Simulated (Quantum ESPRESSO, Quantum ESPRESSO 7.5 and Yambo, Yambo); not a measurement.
## A GW chain in Yambo: SnS (puckered monolayer (GeS type))

Aim: the G0W0 gap of SnS (puckered monolayer (GeS type)) on PBE, step by step.

Main program and level: Quantum ESPRESSO 7.5 and Yambo 5.3.0; PBE and many-body steps on it, plane waves.

**What was measured.**

- Gap 1.95 eV: optical gap from PL emission peak; micro-photoluminescence, 543 nm excitation; 300 K; monolayer (liquid-exfoliated sheets drop-cast on SiO2) on SiO2 (“Liquid Phase Isolation of SnS Monolayers with Enhanced Optoelectronic Properties”, 2022, pmc:9951343).

## Step 1: The starting structure

The cell holds 4 atoms: 2 Sn and 2 S. Cell: a = 4.294 Å, b = 4.084 Å, c = 14.000 Å, α = 90.0°, β = 90.0°, γ = 90.0°. Vacuum lies along c.

The structure was relaxed with PBE. The runs that relaxed it are not among those shown.

## Step 2: Ground state

This step: Quantum ESPRESSO 7.5; DFT, PBE, plane waves, norm-conserving pseudopotentials.

The ground-state density comes first.

Contents of pw.in:

```
&control
  calculation = 'scf'
  prefix = 'x'
  outdir = 'o'
  pseudo_dir = 'pseudo'
/
&system
  ibrav = 0
  nat = 4
  ntyp = 2
  ecutwfc = 84.0
  nbnd = 34
  force_symmorphic = .true.
/
&electrons
  conv_thr = 1e-10
  electron_maxstep = 80
  mixing_beta = 0.5
/
ATOMIC_SPECIES
  Sn 118.71 Sn.upf
  S 32.06 S.upf
CELL_PARAMETERS angstrom
  4.2937521370 0.0000000000 0.0000000000
  0.0000000000 4.0838633490 0.0000000000
  0.0000000000 0.0000000000 14.0000000000
ATOMIC_POSITIONS crystal
  Sn 0.0878354805 0.0000000000 0.6015518218
  S 0.5121645194 0.5000000000 0.5825082115
  Sn 0.5878354805 0.5000000000 0.3984499430
  S 0.0121645194 0.0000000000 0.4174935532
K_POINTS automatic
  8 8 1 0 0 0
```

Launch:

```sh
> OMP_NUM_THREADS=1 mpirun -n 8 pw.x -nk 8 -in pw.in > pw.out
```

The program printed:

```text
Program PWSCF v.7.5 starts

     This program is part of the open-source Quantum ESPRESSO suite
     for quantum simulation of materials; please cite
         "P. Giannozzi et al., J. Phys.:Condens. Matter 21 395502 (2009);
         "P. Giannozzi et al., J. Phys.:Condens. Matter 29 465901 (2017);
         "P. Giannozzi et al., J. Chem. Phys. 152 154105 (2020);
     in publications or presentations arising from this work. More details at
     Message from routine setup:
     using ibrav=0 with symmetry is DISCOURAGED, use correct ibrav instead

     G-vector sticks info

     bravais-lattice index     =            0
     lattice parameter (alat)  =       8.1140  a.u.
     unit-cell volume          =    1656.6578 (a.u.)^3
     number of atoms/cell      =            4
     number of atomic types    =            2
     number of electrons       =        56.00
     number of Kohn-Sham states=           34
     kinetic-energy cutoff     =      84.0000  Ry
     charge density cutoff     =     336.0000  Ry
     scf convergence threshold =      1.0E-10
     mixing beta               =       0.5000
     number of iterations used =            8  plain     mixing
     Exchange-correlation= PBE
                           (   1   4   3   4   0   0   0)

     celldm(1)=   8.114016  celldm(2)=   0.000000  celldm(3)=   0.000000
     celldm(4)=   0.000000  celldm(5)=   0.000000  celldm(6)=   0.000000

     crystal axes: (cart. coord. in units of alat)
               a(1) = (   1.000000   0.000000   0.000000 )
               a(2) = (   0.000000   0.951118   0.000000 )
               a(3) = (   0.000000   0.000000   3.260552 )

     reciprocal axes: (cart. coord. in units 2 pi/alat)
               b(1) = (  1.000000  0.000000  0.000000 )
               b(2) = (  0.000000  1.051395  0.000000 )
               b(3) = (  0.000000  0.000000  0.306697 )
     Pseudo is Norm-conserving + core correction, Zval = 22.0
     Generated using ONCVPSP code by D. R. Hamann
     Using radial grid of 1628 points,  6 beta functions with:
     Pseudo is Norm-conserving + core correction, Zval =  6.0
     Generated using ONCVPSP code by D. R. Hamann
     Using radial grid of 1146 points,  6 beta functions with:
     Sn               22.00   118.71000     Sn( 1.00)
     S                 6.00    32.06000     S ( 1.00)

      2 Sym. Ops. (no inversion) found

   Cartesian axes

     site n.     atom                  positions (alat units)
         1        Sn     tau(   1) = (   0.0878355   0.0000000   1.9613907  )
         2        S      tau(   2) = (   0.5121645   0.4755588   1.8992980  )
         3        Sn     tau(   3) = (   0.5878355   0.4755588   1.2991666  )
         4        S      tau(   4) = (   0.0121645   0.0000000   1.3612592  )

     number of k points=    25
                       cart. coord. in units 2pi/alat
        k(    1) = (   0.0000000   0.0000000   0.0000000), wk =   0.0312500
        k(    2) = (   0.0000000   0.1314243   0.0000000), wk =   0.0625000
        k(    3) = (   0.0000000   0.2628487   0.0000000), wk =   0.0625000
        k(    4) = (   0.0000000   0.3942730   0.0000000), wk =   0.0625000
        k(    5) = (   0.0000000  -0.5256973   0.0000000), wk =   0.0312500
        k(    6) = (   0.1250000   0.0000000   0.0000000), wk =   0.0625000
        k(    7) = (   0.1250000   0.1314243   0.0000000), wk =   0.1250000
        k(    8) = (   0.1250000   0.2628487   0.0000000), wk =   0.1250000
        k(    9) = (   0.1250000   0.3942730   0.0000000), wk =   0.1250000
        k(   10) = (   0.1250000  -0.5256973   0.0000000), wk =   0.0625000
     [... 13 further rows ...]
        k(   24) = (  -0.5000000   0.3942730   0.0000000), wk =   0.0625000
        k(   25) = (  -0.5000000  -0.5256973   0.0000000), wk =   0.0312500

     Dense  grid:   172389 G-vectors     FFT dimensions: (  48,  45, 160)

     Initial potential from superposition of free atoms

     starting charge      55.9969, renormalised to      56.0000
     Starting wfcs are   34 randomized atomic wfcs

     per-process dynamical memory:   151.8 Mb

     Self-consistent Calculation

     iteration #  1     ecut=    84.00 Ry     beta= 0.50

     Threshold (ethr) on eigenvalues was too large:
     Diagonalizing with lowered threshold

     total energy              =    -930.47441449 Ry
     estimated scf accuracy    <       0.23676296 Ry

     iteration #  2     ecut=    84.00 Ry     beta= 0.50

     total energy              =    -930.53477479 Ry
     estimated scf accuracy    <       0.06110037 Ry

     iteration #  3     ecut=    84.00 Ry     beta= 0.50

     total energy              =    -930.54649797 Ry
     estimated scf accuracy    <       0.00390290 Ry

     iteration #  4     ecut=    84.00 Ry     beta= 0.50

     total energy              =    -930.54706268 Ry
     estimated scf accuracy    <       0.00077148 Ry

     iteration #  5     ecut=    84.00 Ry     beta= 0.50

     total energy              =    -930.54711514 Ry
     estimated scf accuracy    <       0.00002654 Ry

     iteration #  6     ecut=    84.00 Ry     beta= 0.50

     total energy              =    -930.54712163 Ry
     estimated scf accuracy    <       0.00000579 Ry

     iteration #  7     ecut=    84.00 Ry     beta= 0.50

     total energy              =    -930.54712242 Ry
     estimated scf accuracy    <       0.00000281 Ry

     iteration #  8     ecut=    84.00 Ry     beta= 0.50

     total energy              =    -930.54712301 Ry
     estimated scf accuracy    <       0.00000027 Ry

     iteration #  9     ecut=    84.00 Ry     beta= 0.50

     total energy              =    -930.54712304 Ry
     estimated scf accuracy    <       0.00000002 Ry

     iteration # 10     ecut=    84.00 Ry     beta= 0.50

     total energy              =    -930.54712305 Ry
     estimated scf accuracy    <          1.6E-09 Ry

     iteration # 11     ecut=    84.00 Ry     beta= 0.50

     End of self-consistent calculation

          k = 0.0000 0.0000 0.0000 ( 21545 PWs)   bands (ev):

  -128.1787-128.1787 -83.9719 -83.9719 -83.9698 -83.9698 -83.9095 -83.9095
   -20.1583 -20.1490 -20.1419 -20.1353 -20.1315 -20.1037 -20.0947 -20.0895
   -20.0806 -20.0754 -12.3292 -10.9538  -5.4126  -3.5762  -2.7412  -2.2403
    -2.1414  -0.8888  -0.8662   0.6499   2.5521   4.3025   4.5543   4.9781
     5.4981   6.0640

          k = 0.0000 0.1314 0.0000 ( 21523 PWs)   bands (ev):

  -128.1787-128.1787 -83.9719 -83.9719 -83.9698 -83.9698 -83.9095 -83.9095
   -20.1554 -20.1465 -20.1435 -20.1381 -20.1290 -20.1040 -20.0949 -20.0885
   -20.0820 -20.0753 -12.2444 -10.9392  -5.6022  -3.9422  -2.6741  -2.1937
    -1.9835  -0.8808  -0.5246   0.5704   2.6713   4.3759   4.5593   4.6285
     5.0613   6.2952

          k = 0.0000 0.2628 0.0000 ( 21521 PWs)   bands (ev):

  -128.1787-128.1787 -83.9719 -83.9719 -83.9699 -83.9698 -83.9096 -83.9095
   -20.1502 -20.1474 -20.1416 -20.1408 -20.1246 -20.1054 -20.0952 -20.0860
   -20.0853 -20.0753 -12.0042 -10.9330  -5.9887  -4.7324  -2.4141  -1.9760
    -1.6315  -0.7840   0.0746   0.3331   3.0293   3.2187   4.1074   4.4745
     5.1089   5.2928

          k = 0.0000 0.3943 0.0000 ( 21550 PWs)   bands (ev):

     [... further k-points ...]

     highest occupied, lowest unoccupied level (ev):     0.8396    2.3666

!    total energy              =    -930.54712305 Ry
     estimated scf accuracy    <          4.5E-11 Ry

     The total energy is the sum of the following terms:
     one-electron contribution =   -1811.12692339 Ry
     hartree contribution      =     887.69677679 Ry
     xc contribution           =    -120.58996971 Ry
     ewald contribution        =     113.47299326 Ry

     convergence has been achieved in  11 iterations

     XML data file, charge density, pseudopotentials, collected wavefunctions

=------------------------------------------------------------------------------=
   JOB DONE.
=------------------------------------------------------------------------------=
```

Wall time 43 s (8 MPI ranks of Arm Neoverse V2, shared host); peak memory 1.8 GiB.

This step gave:

| Quantity | Value |
| --- | --- |
| total energy | -12660.7386 eV |
| gap | 1.527 eV |
| k of the valence top | 0.375, 0, 0 |
| k of the conduction bottom | 0, 0.375, 0 |
| least direct gap | 1.609 eV |

The gap is indirect, with the least direct gap 0.08 eV higher.

## Step 3: Bands along the symmetry lines

Levels along a band path, at the cheap level, show where the edges lie and whether the meshes to come will hold them.

Contents of pw.in:

```
&control
  calculation = 'bands'
  prefix = 'x'
  outdir = 'o'
  pseudo_dir = 'pseudo'
/
&system
  ibrav = 0
  nat = 4
  ntyp = 2
  ecutwfc = 84.0
  nbnd = 34
  force_symmorphic = .true.
/
&electrons
  conv_thr = 1e-9
  electron_maxstep = 80
  diago_full_acc = .true.
  diago_thr_init = 5e-6
/
ATOMIC_SPECIES
  Sn 118.71 Sn.upf
  S 32.06 S.upf
CELL_PARAMETERS angstrom
  4.2937521370 0.0000000000 0.0000000000
  0.0000000000 4.0838633490 0.0000000000
  0.0000000000 0.0000000000 14.0000000000
ATOMIC_POSITIONS crystal
  Sn 0.0878354805 0.0000000000 0.6015518218
  S 0.5121645194 0.5000000000 0.5825082115
  Sn 0.5878354805 0.5000000000 0.3984499430
  S 0.0121645194 0.0000000000 0.4174935532
K_POINTS crystal
  33
  0.00000000 0.00000000 0.00000000 1
  0.06250000 0.00000000 0.00000000 1
  0.12500000 0.00000000 0.00000000 1
  0.18750000 0.00000000 0.00000000 1
  0.25000000 0.00000000 0.00000000 1
  0.31250000 0.00000000 0.00000000 1
  0.37500000 0.00000000 0.00000000 1
  0.43750000 0.00000000 0.00000000 1
  0.50000000 0.00000000 0.00000000 1
  0.50000000 0.06250000 0.00000000 1
  0.50000000 0.12500000 0.00000000 1
  0.50000000 0.18750000 0.00000000 1
  0.50000000 0.25000000 0.00000000 1
  0.50000000 0.31250000 0.00000000 1
  0.50000000 0.37500000 0.00000000 1
  0.50000000 0.43750000 0.00000000 1
  0.50000000 0.50000000 0.00000000 1
  0.43750000 0.50000000 0.00000000 1
  0.37500000 0.50000000 0.00000000 1
  0.31250000 0.50000000 0.00000000 1
  0.25000000 0.50000000 0.00000000 1
  0.18750000 0.50000000 0.00000000 1
  0.12500000 0.50000000 0.00000000 1
  0.06250000 0.50000000 0.00000000 1
  0.00000000 0.50000000 0.00000000 1
  0.00000000 0.43750000 0.00000000 1
  0.00000000 0.37500000 0.00000000 1
  0.00000000 0.31250000 0.00000000 1
  0.00000000 0.25000000 0.00000000 1
  0.00000000 0.18750000 0.00000000 1
  0.00000000 0.12500000 0.00000000 1
  0.00000000 0.06250000 0.00000000 1
  0.00000000 0.00000000 0.00000000 1
```

The program printed:

```text
[banner, memory and clock lines left out]
Program PWSCF v.7.5 starts

     Atomic positions and unit cell read from directory:
     o/x.save/

     Message from routine setup:
     using ibrav=0 with symmetry is DISCOURAGED, use correct ibrav instead

     G-vector sticks info

     bravais-lattice index     =            0
     lattice parameter (alat)  =       8.1140  a.u.
     unit-cell volume          =    1656.6578 (a.u.)^3
     number of atoms/cell      =            4
     number of atomic types    =            2
     number of electrons       =        56.00
     number of Kohn-Sham states=           34
     kinetic-energy cutoff     =      84.0000  Ry
     charge density cutoff     =     336.0000  Ry
     Exchange-correlation= PBE
                           (   1   4   3   4   0   0   0)

     celldm(1)=   8.114016  celldm(2)=   0.000000  celldm(3)=   0.000000
     celldm(4)=   0.000000  celldm(5)=   0.000000  celldm(6)=   0.000000

     crystal axes: (cart. coord. in units of alat)
               a(1) = (   1.000000   0.000000   0.000000 )
               a(2) = (   0.000000   0.951118   0.000000 )
               a(3) = (   0.000000   0.000000   3.260552 )

     reciprocal axes: (cart. coord. in units 2 pi/alat)
               b(1) = (  1.000000  0.000000  0.000000 )
               b(2) = (  0.000000  1.051395  0.000000 )
               b(3) = (  0.000000  0.000000  0.306697 )
     Pseudo is Norm-conserving + core correction, Zval = 22.0
     Generated using ONCVPSP code by D. R. Hamann
     Using radial grid of 1628 points,  6 beta functions with:
     Pseudo is Norm-conserving + core correction, Zval =  6.0
     Generated using ONCVPSP code by D. R. Hamann
     Using radial grid of 1146 points,  6 beta functions with:
     Sn               22.00   118.71000     Sn( 1.00)
     S                 6.00    32.06000     S ( 1.00)

      2 Sym. Ops. (no inversion) found

   Cartesian axes

     site n.     atom                  positions (alat units)
         1        Sn     tau(   1) = (   0.0878355   0.0000000   1.9613907  )
         2        S      tau(   2) = (   0.5121645   0.4755588   1.8992980  )
         3        Sn     tau(   3) = (   0.5878355   0.4755588   1.2991666  )
         4        S      tau(   4) = (   0.0121645   0.0000000   1.3612592  )

     number of k points=    33
                       cart. coord. in units 2pi/alat
        k(    1) = (   0.0000000   0.0000000   0.0000000), wk =   0.0606061
        k(    2) = (   0.0625000   0.0000000   0.0000000), wk =   0.0606061
        k(    3) = (   0.1250000   0.0000000   0.0000000), wk =   0.0606061
[...]
[... 21 further rows ...]
        k(   32) = (   0.0000000   0.0657122   0.0000000), wk =   0.0606061
        k(   33) = (   0.0000000   0.0000000   0.0000000), wk =   0.0606061

     Dense  grid:   172389 G-vectors     FFT dimensions: (  48,  45, 160)

     The potential is recalculated from file :
     o/x.save/charge-density

     Starting wfcs are   34 randomized atomic wfcs

     Band Structure Calculation

     End of band structure calculation

          k = 0.0000 0.0000 0.0000 ( 21545 PWs)   bands (ev):

  -128.1787-128.1787 -83.9719 -83.9719 -83.9699 -83.9698 -83.9096 -83.9095
   -20.1583 -20.1490 -20.1419 -20.1353 -20.1315 -20.1037 -20.0948 -20.0895
   -20.0806 -20.0754 -12.3292 -10.9538  -5.4126  -3.5762  -2.7412  -2.2403
    -2.1414  -0.8888  -0.8662   0.6499   2.5521   4.3025   4.5543   4.9781
     5.4981   6.0640

          k = 0.0625 0.0000 0.0000 ( 21571 PWs)   bands (ev):

  -128.1788-128.1787 -83.9719 -83.9719 -83.9699 -83.9698 -83.9096 -83.9095
[...]
5.3718   6.1008

          k = 0.1250 0.0000 0.0000 ( 21563 PWs)   bands (ev):

  -128.1787-128.1787 -83.9719 -83.9719 -83.9699 -83.9698 -83.9096 -83.9095
[...]
5.0531   6.1663

[...]
k = 0.0000 0.0657 0.0000 ( 21561 PWs)   bands (ev):

  -128.1787-128.1787 -83.9719 -83.9719 -83.9699 -83.9698 -83.9096 -83.9095
[...]
5.3088   6.1831

          k = 0.0000 0.0000 0.0000 ( 21545 PWs)   bands (ev):

  -128.1787-128.1787 -83.9719 -83.9719 -83.9699 -83.9698 -83.9096 -83.9095
[...]
-20.0806 -20.0754 -12.3292 -10.9538  -5.4126  -3.5762  -2.7412  -2.2403
    -2.1414  -0.8888  -0.8662   0.6499   2.5521   4.3025   4.5543   4.9781
     5.4981   6.0641

     XML data file, pseudopotentials, collected wavefunctions
```

Run time: 14 s. Hardware: 8 MPI ranks; peak memory 1.4 GiB.

Numbers from this step:

```
gap                        : 1.498 eV
k of the valence top       : 0.375, 0, 0
k of the conduction bottom : 0, 0.4375, 0
least direct gap           : 1.609 eV
```

The gap is 1.498 eV, −0.029 eV from the run before at this level.

The electronic bands at the labelled points (eV, zero at the top of the highest filled band):

```csv
point,band 25,band 26,band 27,band 28,band 29,band 30,band 31,band 32
Γ,-2.98,-1.73,-1.71,-0.19,1.71,3.46,3.71,4.14
halfway,-2.38,-1.60,-0.58,-0.57,2.21,2.38,3.43,3.44
X,-1.83,-1.83,-0.29,-0.29,1.90,1.90,2.99,2.99
halfway,-2.25,-2.25,-1.16,-1.16,2.82,2.82,3.94,3.94
S,-3.21,-3.21,-1.50,-1.50,3.65,3.65,4.56,4.56
halfway,-2.34,-2.34,-1.26,-1.26,2.69,2.69,3.84,3.84
Y,-1.83,-1.83,-0.48,-0.48,1.77,1.77,2.75,2.75
halfway,-2.47,-1.62,-0.77,-0.51,2.19,2.38,3.27,3.63
Γ,-2.98,-1.73,-1.71,-0.19,1.71,3.46,3.71,4.14
```

[end of part 1 of 3]

[Paths, hosts, dates, memory and timing lines, banners, echoed tables and standing remarks are left out of the program output.]

[Logs are printed without paths, hosts, clocks, repeated set-up lines and the standing remarks that a program may print on its own settings, such as how far it seeks lower states.]

[Runs of the session that timed out or met a known fault of the program may be left out.]

[Hosts, paths, dates, database ids (printed as entryN), source tags and the programs' standing remarks are cut or masked in the printed files.]
